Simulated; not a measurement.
# Band gap of Zr3N4 (I-43d) from density functionals to GW, part 2 of 2

Wanted: a ladder of band gaps for Zr3N4 (I-43d), from density functionals to G0W0.

Density functionals, hybrids and G0W0, plane waves, PAW. Known limits of the many-body steps: finite bands, screening cutoff and k mesh; no spin-orbit coupling in G0W0.

So far. Step 10 (G0W0@HSE06, 4×4×4 mesh, 390 empty bands, screening to …): Over 7 of 8 irreducible mesh points the G0W0 gap is 1.363 eV, direct, at k = Γ. The HSE06 gap of this run on the mesh is 1.571 eV. The two states that bound the G0W0 gap lie that far apart at the start, so the correction of the gap is 1.363 − 1.571 = −0.208 eV. G0W0@HSE06 against G0W0@PBE with 446 bands (a further run, in the table below): 1.363 − 1.120 = +0.243 eV, with the same mesh, files and cutoffs, and both edges at the same k points.

In doubt: masses and optical values from hybrid runs of this build are listed as unsure (step 10), which bears on the screening that GW takes from such a start.

**12. Gap and time by level**

Each gap is the least one over the points named; times are wall times on shared hosts, not benchmarks. A G0W0 time includes the run's own self-consistent start. Runs with listed points see these and the mesh alone, so an edge that moves elsewhere is missed. Rows marked * are further runs, not shown as steps, whose inputs differ from the G0W0 step on the same start in the columns given; solver thresholds can differ too.

```
     level   mesh       files, cutoff  bands summed, screening                          points  gap (eV)  valence top  conduction bottom  least direct gap (eV)   time
       LDA  6×6×6  soft_1 PAW, 420 eV                        -          mesh and listed points     0.621            Γ                  Γ                  0.621  6.5 s
    PBEsol  6×6×6  soft_1 PAW, 420 eV                        -          mesh and listed points     0.623            Γ                  Γ                  0.623  3.9 s
       PBE  6×6×6  soft_1 PAW, 420 eV                        -                   mesh and path     0.689            Γ                  Γ                  0.689  9.9 s
   PBE+SOC  6×6×6  soft_1 PAW, 420 eV                        -          mesh and listed points     0.664            Γ                  Γ                  0.664  6.4 s
     HSE06  4×4×4  soft_1 PAW, 420 eV                        -          mesh and listed points     1.571            Γ                  Γ                  1.571   35 s
      PBE0  4×4×4  soft_1 PAW, 420 eV                        -          mesh and listed points     2.266            Γ                  Γ                  2.266   33 s
  DDH-PBE0  4×4×4  soft_1 PAW, 420 eV                        -          mesh and listed points     1.177            Γ                  Γ                  1.177   55 s
 G0W0@PBE*  4×4×4  soft_1 PAW, 420 eV               193, 54 eV  7 of 8 irreducible mesh points     1.026            Γ                  Γ                  1.026  9.5 s
 G0W0@PBE*  4×4×4  soft_1 PAW, 420 eV              446, 108 eV  7 of 8 irreducible mesh points     1.120            Γ                  Γ                  1.120   20 s
  G0W0@PBE  4×4×4  soft_1 PAW, 420 eV              895, 180 eV  7 of 8 irreducible mesh points     1.254            Γ                  Γ                  1.254   68 s
 G0W0@PBE*  2×2×2  soft_1 PAW, 420 eV              446, 108 eV   all 3 irreducible mesh points     1.100            Γ                  Γ                  1.100  7.2 s
G0W0@HSE06  4×4×4  soft_1 PAW, 420 eV              446, 108 eV  7 of 8 irreducible mesh points     1.363            Γ                  Γ                  1.363   69 s
  G0W0@LDA  4×4×4  soft_1 PAW, 420 eV              446, 108 eV  7 of 8 irreducible mesh points     1.183            Γ                  Γ                  1.183   23 s
```

**13. Summary of results**

```yaml
lda_over_mesh_and_listed_points: 0.621 eV
pbesol_over_mesh_and_listed_points: 0.623 eV
pbe_over_mesh_and_path: 0.689 eV
pbe_soc_over_mesh_and_listed_points: 0.664 eV
hse06_over_mesh_and_listed_points: 1.571 eV
pbe0_over_mesh_and_listed_points: 2.266 eV
ddh_pbe0_over_mesh_and_listed_points: 1.177 eV
g0w0_pbe_895_bands_4x4x4_over_7_of_8_irreducible_mesh_points: 1.254 eV
g0w0_hse06_over_7_of_8_irreducible_mesh_points: 1.363 eV
g0w0_lda_over_7_of_8_irreducible_mesh_points: 1.183 eV
known_limits: finite bands, screening cutoff and k mesh; no spin-orbit coupling in G0W0
```

In words: The rows run from 0.621 eV (LDA) to 2.266 eV (PBE0). They differ in mesh, bands and screening cutoff of G0W0 and the points over which the gap was sought as well as in level, so only pairs that share these are like for like. PBEsol against LDA: 0.623 − 0.621 = +0.002 eV, with the same mesh, files and cutoff, and both edges at the same k points. PBE against PBEsol: 0.689 − 0.623 = +0.066 eV, with the same mesh, files and cutoff, and both edges at the same k points. PBE+SOC against PBE: 0.664 − 0.689 = −0.025 eV, with the same mesh, set of files (read in its fully relativistic form for the spin-orbit run) and cutoff, and both edges at the same k points. The spin-orbit run sees mesh and listed points alone, so its gap is an upper bound: the coupling can move an edge off these points, the more so as this crystal has no centre of inversion, and the change over the zone, its sign included where it is small, is not known. PBE0 against HSE06: 2.266 − 1.571 = +0.695 eV, with the same mesh, files and cutoff, and both edges at the same k points. DDH-PBE0 against PBE0: 1.177 − 2.266 = −1.089 eV, with the same mesh, files and cutoff, and both edges at the same k points. G0W0@HSE06 against G0W0@PBE with 446 bands: 1.363 − 1.120 = +0.243 eV, with the same mesh, files and cutoffs, and both edges at the same k points. G0W0@LDA against G0W0@HSE06 with 446 bands: 1.183 − 1.363 = −0.180 eV, with the same mesh, files and cutoffs, and both edges at the same k points. The dielectric-dependent hybrid took 0.081 of exact exchange, against 0.25 in PBE0. G0W0@PBE (895 bands, 4×4×4) moves the gap of its own start on the mesh by 1.254 − 0.689 = +0.565 eV, between the same two levels. Both edges that PBE shows over mesh and path lie at k points where levels were corrected. Levels at other points were not corrected, so a lower G0W0 gap elsewhere in the zone is not ruled out. G0W0@HSE06 moves the gap of its own start on the mesh by 1.363 − 1.571 = −0.208 eV, between the same two levels. Both edges that HSE06 shows over mesh and listed points lie at k points where levels were corrected. Levels at other points were not corrected, so a lower G0W0 gap elsewhere in the zone is not ruled out. G0W0@LDA moves the gap of its own start on the mesh by 1.183 − 0.621 = +0.562 eV, between the same two levels. Both edges that LDA shows over mesh and listed points lie at k points where levels were corrected. Levels at other points were not corrected, so a lower G0W0 gap elsewhere in the zone is not ruled out. What spin-orbit coupling does to the G0W0 levels was not computed, so no sum with the G0W0 gap is formed. For G0W0@PBE: from 193 bands and 54 eV to 895 bands and 180 eV the gap moves by 1.254 − 1.026 = +0.228 eV (rung by rung 1.026, 1.120, 1.254 eV); bands and screening cutoff rise together, so their parts are not told apart. A line in one over the bands through the two highest rungs gives 1.254 + (1.254 − 1.120) × 446 / (895 − 446) = 1.387 eV, and through the pair below 1.120 + (1.120 − 1.026) × 193 / (446 − 193) = 1.192 eV. The two differ by 0.195 eV, not under the 0.030 eV asked, so the law does not hold well over these rungs and the limit is not known. The other G0W0 rows are shown at one basis each (446 bands), so their distance from the limit is not known here. With the 2×2×2 mesh in place of the 4×4×4 mesh and all else as in the G0W0@PBE row with 446 bands, the gap differs by 1.100 − 1.120 = −0.020 eV, and that of the start by 0.689 − 0.689 = +0.000 eV. The G0W0 runs are scalar-relativistic. G0W0@PBE runs of this series with other atomic data on the same mesh, not shown as steps, give 1.117 eV (hard PAW, 870 eV, 446 bands, screening to 108 eV; the table's row with the same empty bands and screening cutoff has 1.120 eV); where bands and cutoffs differ too, the part of the files is not isolated.

Wall times in the study that this comes from, which may hold more runs than are used here (Zr3N4, 14 atoms), all on 1 × NVIDIA H100 80GB HBM3 (shared by up to 6 runs) with 2 threads of AMD EPYC 7R13 (Zen 3), shared host:

| run | level | k-mesh | cutoff | empty bands | screening cutoff | frequencies | wall time |
| --- | --- | --- | --- | --- | --- | --- | --- |
| SCF and bands | PBE | 6×6×6 | 420 eV | – | – | – | 9.9 s |
| G0W0 | PBE | 4×4×4 | 420 eV | 839 | 180 eV | contour deformation | 68 s |
| SCF and bands | HSE06 | 4×4×4 | 420 eV | – | – | – | 35 s |
| SCF and bands | PBE, spin-orbit | 6×6×6 | 420 eV | – | – | – | 6.4 s |
| G0W0 | PBE | 4×4×4 | 420 eV | 137 | 54 eV | contour deformation | 9.5 s |
| G0W0 | PBE | 4×4×4 | 420 eV | 390 | 108 eV | contour deformation | 20 s |
| G0W0 | PBE | 2×2×2 | 420 eV | 390 | 108 eV | contour deformation | 7.2 s |
| G0W0 | HSE06 | 4×4×4 | 420 eV | 390 | 108 eV | contour deformation | 69 s |
| G0W0 | PBE | 4×4×4 | 870 eV | 390 | 108 eV | contour deformation | 36 s |
| SCF and bands | PBE0 | 4×4×4 | 420 eV | – | – | – | 33 s |
| SCF and bands | LDA | 6×6×6 | 420 eV | – | – | – | 6.5 s |
| SCF and bands | PBEsol | 6×6×6 | 420 eV | – | – | – | 3.9 s |
| G0W0 | LDA | 4×4×4 | 420 eV | 390 | 108 eV | contour deformation | 23 s |
| SCF and bands | dielectric-dependent PBE0 | 4×4×4 | 420 eV | – | – | – | 55 s |

[Paths, hosts, dates, memory and timing lines, banners, echoed tables and standing remarks are left out of the program output.]

[Logs are printed without paths, hosts, clocks, repeated set-up lines and the standing remarks that a program may print on its own settings, such as how far it seeks lower states.]

[Runs of the session that timed out or met a known fault of the program may be left out.]

[Cells called generated may have been cut or substituted from an entry of the Crystallography Open Database or the Materials Project.]

[Hosts, paths, dates, database ids (printed as entryN), source tags and the programs' standing remarks are cut or masked in the printed files.]

[Where an RPA ε∞ is given, it is that of the G0W0 mesh and is not shown converged in it. Names of k-points follow the symmetry that the program found, which can be lower than the space group named. Band edges on a path are those of the sampled points; other points can move an edge, and change direct to indirect where valleys lie close.]

[Hybrid gaps are those of their k-mesh and are not shown converged in it.]
